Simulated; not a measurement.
# V_O-H in SiO2 (P3_121), charge +1, part 2 of 2

Wanted: the geometry of V_O-H at charge +1 in SiO2 (P3_121), and the states that it brings. We take a cell of 72 host atoms with 1 O taken out and 1 H put in.

Plane-wave PAW DFT, r2SCAN; relaxation and single points of a defect supercell at fixed charge in a uniform background.

So far. Step 2 (Relaxation, r2SCAN): Neighbours of the added atoms: H72: Si10 1.63, Si29 1.68, O15 2.50 Å.

## 3. Levels and charges at this geometry

Level of this step: plane-wave PAW DFT, r2SCAN; single point of a charged defect supercell on the structure relaxed with r2SCAN; PAW set soft_1.

Defect states can disperse in a cell of this size, so the energy is taken again at a 2×2×2 shifted mesh, on the relaxed structure. This run also reports how far each state near the gap is spread.

The sampling is now a 2×2×2 shifted mesh.

File qp1.point/input.yaml:

```yaml
crystal:
  checkpoint: "../qp1.relax.run"
  host: checkpoint
total_charge: 1
basis:
  ecutwfc: 500
  xc_grid: 2
hamiltonian:
  xc: r2scan
  pseudopotentials: { kind: paw, paw: { folder: soft_1 } }
kpoints:
  mp_grid: { grid: [2, 2, 2], shift: [0.5, 0.5, 0.5] }
scf:
  occupations: { method: fermi_dirac, width: 0.01 }
  max_iter: 80
output:
  forces: true
  eigenvalues: true
  charged_corrections:
    epsilon: [2.49, 2.49, 2.52]
    static_epsilon: [4.64, 4.64, 4.86]
    defect_position: [0.293394, 0.427913, 0.558959]
  eigenstates: { localisation: true }
  populations: true
  band_densities: [{ bands: [v1, v1] }, { bands: [c1, c1] }]
  write_density: true
  write_potential: true
  volumetric_format: npy
checkpoint:
  read: "../qp1.relax.run"
  write: "../qp1.point.run"
  compress: false
  write_wavefunctions: false
  write_every: 100000
```

The run is started by

```bash
$ dft run input.yaml --threads 8 --pin off --max-ram 15073MiB --backend cpu --events-out ev --progress --plain --runs-dir out
```

Numbers of over 12 decimals in the logs are rounded to 6 here.

The log of the run:

```text
[...]
crystal.checkpoint: the structure is that of <dir>, a `relax` run, at its step 8: its result, under r2scan at a charge of 1 e; 72 atoms read, 0 with a starting moment; crystal.structure_sha256 for this input is
[...]
Crystal: 72 atoms, lattice volume = 908.797 Å³
Basis set: ecut = 500 eV, 23025 PW (Γ), exchange–correlation on 144×144×160 points (8 copies of the dense FFT grid, shifted against one another)
Bands: 261, of which v1, the nominal top of the filled ones, is band 189 counted from 1 (188 counted from 0)
Symmetry: 1 space group operations
[...]
k-points: 4 of 8 (time reversal used)
[...]
Stability of the state it starts from, as read at its close in the unpolarized treatment: not read negative (Ritz values of 1 − χ₀K, real part plus size of imaginary part, from 0.97 to 1.4, by its mixing steps under no symmetry)
[...]
SCF iter   4: F=-42171.691620 eV  HF=-42171.691620 eV  |F-HF|=9.17e-9  |Δ(HF+E_count)|=   2.47e-8  Δρ=1.83e-6  dr2=2.69e-8  dr2_τ=1.42e-9  ethr=2.65e-11  ⟨swp⟩=13.2  Hψ=8344  notcnv=0
SCF 1 converged in 4 iterations: F = -42171.691620 eV  dr2 = 2.69e-8
[...]
SCF converged after 4 iterations
Free energy (F): -42171.691620 eV
[...]
Internal energy: -42171.691620 eV  (E = F + TS)
E sigma→0 (E₀):  -42171.691620 eV
Fermi energy:    4.600843 eV
[...]
--- Forces (eV/Å), atoms counted from 1 ---
  atom   1  Si    -0.00031078    -0.00314995    -0.00147742
  atom   2  Si    -0.00349122    -0.00051994    -0.00108754
  [... 1 atom left out ...]
  atom   4  O      0.00349189    -0.00499617    -0.00126103
  [... 4 atoms left out ...]
  atom   9  O     -0.01231490    -0.00157483     0.01057879
  atom  10  Si     0.00464482    -0.00547602    -0.00379317
  [... 3 atoms left out ...]
  atom  14  O     -0.00512574     0.00109774     0.00022146
  atom  15  O      0.00244938     0.00132519     0.00123027
  [... 9 atoms left out ...]
  atom  25  O      0.00631986     0.00271632     0.00123981
  [... 3 atoms left out ...]
  atom  29  Si    -0.00211318     0.00439027     0.01118451
  [... 3 atoms left out ...]
  atom  33  O      0.00055411    -0.00166902    -0.00198892
  atom  34  O      0.00486328    -0.00515434    -0.00519965
  [... 37 atoms left out ...]
  atom  72  H      0.00071732     0.00887121     0.00002931
  max |Σ_I F_I| component: 9.07e-4 eV/Å
[...]
F Makov-Payne    = n/a  (the rows are of the electrons' constant alone; dft place-levels tells what screens the charge)
[...]
--- Band table (eV) ---
[...]
[... further k-points left out ...]
--- Löwdin populations: 72 sites ---
  site symbol       q [e]
     0     Si      2.1935
     1     Si      2.1858
  [... 1 atom left out ...]
     3      O      6.7680
  [... 4 atoms left out ...]
     8      O      6.7687
     9     Si      2.2658
  [... 3 atoms left out ...]
    13      O      6.7667
    14      O      6.7697
  [... 9 atoms left out ...]
    24      O      6.7927
  [... 3 atoms left out ...]
    28     Si      2.2497
  [... 3 atoms left out ...]
    32      O      6.7645
    33      O      6.7620
  [... 37 atoms left out ...]
    71      H      1.2033
  spilling = 0.013704 (of n_electrons = 378.000000)
--- Band densities, each state counted as filled ---
  window                                       electrons  max residual (eV)  cut levels
  bands: [v1, v1]                               2.000000             3.0e-9           0
  bands: [c1, c1]                               2.000000             1.6e-4           0
```

It took 42 s on 8 threads of Arm Neoverse V2, shared host; peak memory 5.4 GiB; 5.5 min of CPU time.

The column dr2 measures how far the density is from self-consistency, as an energy; F and HF (Harris–Foulkes) agree once it is small.

Under r2SCAN at a 2×2×2 shifted mesh the largest force component on this structure is 0.01 eV/Å.

States next to the filling edge at the first k-point, on the run's own zero (eigenstates.tsv). The participation number counts the atoms that a state is spread over, of 72; bands count from 0.

```csv
spin,band,energy (eV),occupation,participation,largest share on,share
both,183,1.801,2.00,27.4,O71,0.09
both,184,1.870,2.00,32.6,O5,0.06
both,185,1.882,2.00,30.6,O58,0.07
both,186,1.926,2.00,33.2,O24,0.07
both,187,1.949,2.00,31.6,O17,0.06
both,188,1.970,2.00,25.7,O40,0.08
both,189,7.232,0.00,6.2,H72,0.28
both,190,9.367,0.00,58.2,H72,0.05
both,191,9.780,0.00,19.5,H72,0.18
both,192,9.899,0.00,24.3,H72,0.14
both,193,10.164,0.00,44.7,O9,0.04
```

Under r2SCAN at the first k-point of a 2×2×2 shifted mesh, the highest filled state is spread over 26 of 72 atoms, and the lowest empty one, 5.26 eV above it, is spread over 6 of 72 atoms.

Löwdin populations of the atoms near the centre, and their excess over far atoms of the same element, which can also hold differences between inequivalent host sites (the log counts sites from 0):

```
atom  distance from the centre (Å)  electrons  excess
 H72                          0.19      1.203       -
Si29                          1.67      2.250   0.057
Si10                          1.71      2.266   0.073
 O33                          2.41      6.765  -0.023
  O4                          2.54      6.768  -0.019
  O9                          2.57      6.769  -0.018
 O14                          2.59      6.767  -0.020
 O34                          2.60      6.762  -0.025
```

Smooth density of the highest filled band in the bc plane at fractional x = 0.293, through the centre, with atoms of Si and O and H within 0.45 Å of it.

Values in units of 1e-2 Å⁻³, 13 rows by 16 columns, each cell a mean:
```
0.0 0.0 0.0 0.0 0.0 0.0 0.1 0.1 0.0 0.0 0.0 0.0 0.0 0.0 0.1 0.1
0.1 0.1 0.0 0.0 0.0 0.0 0.0 0.0 0.0 0.0 0.0 0.0 0.0 0.0 0.0 0.0
0.5 0.5 0.1 0.0 0.0 0.0 0.0 0.0 0.0 0.0 0.0 0.0 0.0 0.0 0.0 0.1
0.1 0.2 0.0 0.0 0.0 0.0 0.0 0.0 0.0 0.0 0.0 0.0 0.0 0.0 0.0 0.0
0.0 0.0 0.0 0.0 0.0 0.0 0.0 0.0 0.0 0.0 0.0 0.0 0.0 0.0 0.0 0.0
0.0 0.0 0.0 0.0 0.0 0.0 0.0 0.0 0.0 0.0 0.0 0.0 0.0 0.0 0.7 0.4
0.0 0.0 0.0 0.0 0.0 0.0 0.0 0.0 0.0 0.0 0.0 0.0 0.0 0.0 0.0 0.1
0.0 0.0 0.0 0.0 0.0 0.0 0.0 0.0 0.0 0.0 0.0 0.0 0.0 0.0 0.0 0.0
0.2 0.2 0.0 0.0 0.0 0.0 0.0 0.0 0.3 0.4 0.1 0.0 0.0 0.0 0.0 0.1
0.3 0.6 0.1 0.0 0.0 0.0 0.0 0.0 0.4 0.7 0.1 0.0 0.0 0.0 0.0 0.1
0.0 0.1 0.1 0.2 0.0 0.0 0.0 0.0 0.0 0.0 0.1 0.2 0.1 0.0 0.0 0.0
0.0 0.1 0.5 0.6 0.1 0.1 1.3 0.7 0.0 0.0 0.2 0.5 0.1 0.1 1.4 0.5
0.2 0.0 0.1 0.1 0.0 0.1 1.1 1.7 0.1 0.0 0.0 0.0 0.0 0.1 1.0 2.2
```
Columns run along b (9.8 Å), rows up along c (10.8 Å). Atoms in or near the plane, at fractional coordinates: Si at (0.27, 0.00), O at (0.43, 0.06), Si at (0.25, 0.50), Si at (0.77, 0.00), O at (0.93, 0.06), Si at (0.77, 0.49), O at (0.92, 0.57), H at (0.41, 0.57).

Smooth density of the lowest empty band in the bc plane at fractional x = 0.293, through the centre, with atoms of Si and O and H within 0.45 Å of it.

Ten steps, logarithmic in the rise over the least value, from '0' (0.00 Å⁻³) to '9' (0.43 Å⁻³), each cell a mean:
```
0000000000000000000000000000
0000000000000000000000000000
0000000000000000000000000000
0000000000000000000000000000
0000000000000000000000000000
0000000000111023100000000000
0000000000245421000000000000
0000000000368875200000000000
0000110132268997511000000000
0000121567547997523101101210
0000002689863665312001101221
0000002589974122100000000000
0000001368864100000000000000
0000000135543100000000000000
0000000002221000000000000000
0000000000000000000000000000
0000000000000000000000000000
0000000000000000000000000000
0000000000000000000000000000
0000000000000000000000000000
0000000000000000000000000000
0000000000000000000000000000
0000000000000000000000000000
0000000000000000000000000000
```
Columns run along b (9.8 Å), rows up along c (10.8 Å). Atoms in or near the plane, at fractional coordinates: Si at (0.27, 0.00), O at (0.43, 0.06), Si at (0.25, 0.50), Si at (0.77, 0.00), O at (0.93, 0.06), Si at (0.77, 0.49), O at (0.92, 0.57), H at (0.41, 0.57).

Valence density in the bc plane at fractional x = 0.293, through the centre, with atoms of Si and O and H within 0.45 Å of it. It is the smooth field of the valence electrons, not physical close to the nuclei.

Ten steps, logarithmic in the rise over the least value, from '0' (0.0 e/Å³) to '9' (7.2 e/Å³), each cell a mean:
```
1000133323343310001333223433
0000123332111000001233321110
1110112221100000001222211000
3332111110001233211111100012
5653100000002355421000000024
6653100000012466531000000124
5553210000012455531000000124
3333332100112333333210001233
3334554211233333345431124565
4334555323455433456543247897
4223444334565322345543357997
3111233223433210123332246775
1001233332221000012333233332
0000123332100000001233322110
1111112221100011101122221000
3432111110001233321111110012
6653200000001356531000000024
6764200000002467642000000024
5653210000012355532100000123
3333332100122333333321001223
3334554212345543345542123455
5334555333688753345553336887
5322344335799853234443357998
4211233224678642112332246786
```
Columns run along b (9.8 Å), rows up along c (10.8 Å). Atoms in or near the plane, at fractional coordinates: Si at (0.27, 0.00), O at (0.43, 0.06), Si at (0.25, 0.50), Si at (0.77, 0.00), O at (0.93, 0.06), Si at (0.77, 0.49), O at (0.92, 0.57), H at (0.41, 0.57).

From the caveats of place-levels on the r2SCAN run of this state at a 2×2×2 shifted mesh, each cut to its opening words:

- charge +1: its displacements don't fall off away from the defect: farther atoms stand 0.029 Å off the host's places

## 4. Outcome

| Property | Result |
| --- | --- |
| charge | +1 |
| total moment | none, the run has no spin polarisation |
| energy gained in the first finished relaxation of this state as set up | 3.79 eV, from the start as set up |
| largest displacement from the places given at the start | 0.26 Å |
| atoms nearest to the centre | H 0.19, Si 1.67, Si 1.71, O 2.41, O 2.54, O 2.57, O 2.59, O 2.60 Å |
| correction by place-levels, image charge and alignment (r2SCAN) | 0.34 eV |
| highest filled state at the first k-point | spread over 26 of 72 atoms |
| lowest empty state at the first k-point | 5.26 eV above it, spread over 6 of 72 atoms |

**Reading.** At charge +1 the cell relaxes by 3.79 eV from its start (a figure that depends in part on that start) in its first finished relaxation; after the last one (r2SCAN) atoms stand up to 0.26 Å from the places given at the start; at the first k-point the highest filled state is spread over 26 of 72 atoms and the lowest empty one lies 5.26 eV above it. place-levels (r2SCAN) holds charge +1 at 0 μB (lowest) and 2 μB (4.39 eV over the lowest), and puts (+2/+1) at 0.00 eV (with band filling) and (+1/0) at 4.11 eV above the valence top, with a gap of 6.60 eV. The energy fell by 3.791 eV from the randomly displaced start; against the sites as typed, O33 ends farthest off, by 0.26 Å, once the mean shift is taken out. Against a neutral run at the same places, place-levels reads the difference in charge as narrow (1.21 Å where it is widest against the cell, wide from 1.48 Å); the carrier so read can be that of either run. What this leaves open: r2SCAN makes the gap too small and tends to spread out bound carriers.

[Logs are printed without paths, hosts, clocks, repeated set-up lines and the standing remarks that a program may print on its own settings, such as how far it seeks lower states.]

[Hosts, paths, dates, database ids (printed as entryN), source tags and the programs' standing remarks are cut or masked in the printed files.]

[A defect's name tells the site on which it was built; relaxed atoms can leave that site.]

[For some hosts the program warned that the k-mesh of the response run may be too coarse for force constants and the static dielectric constant; such warnings are not shown here.]
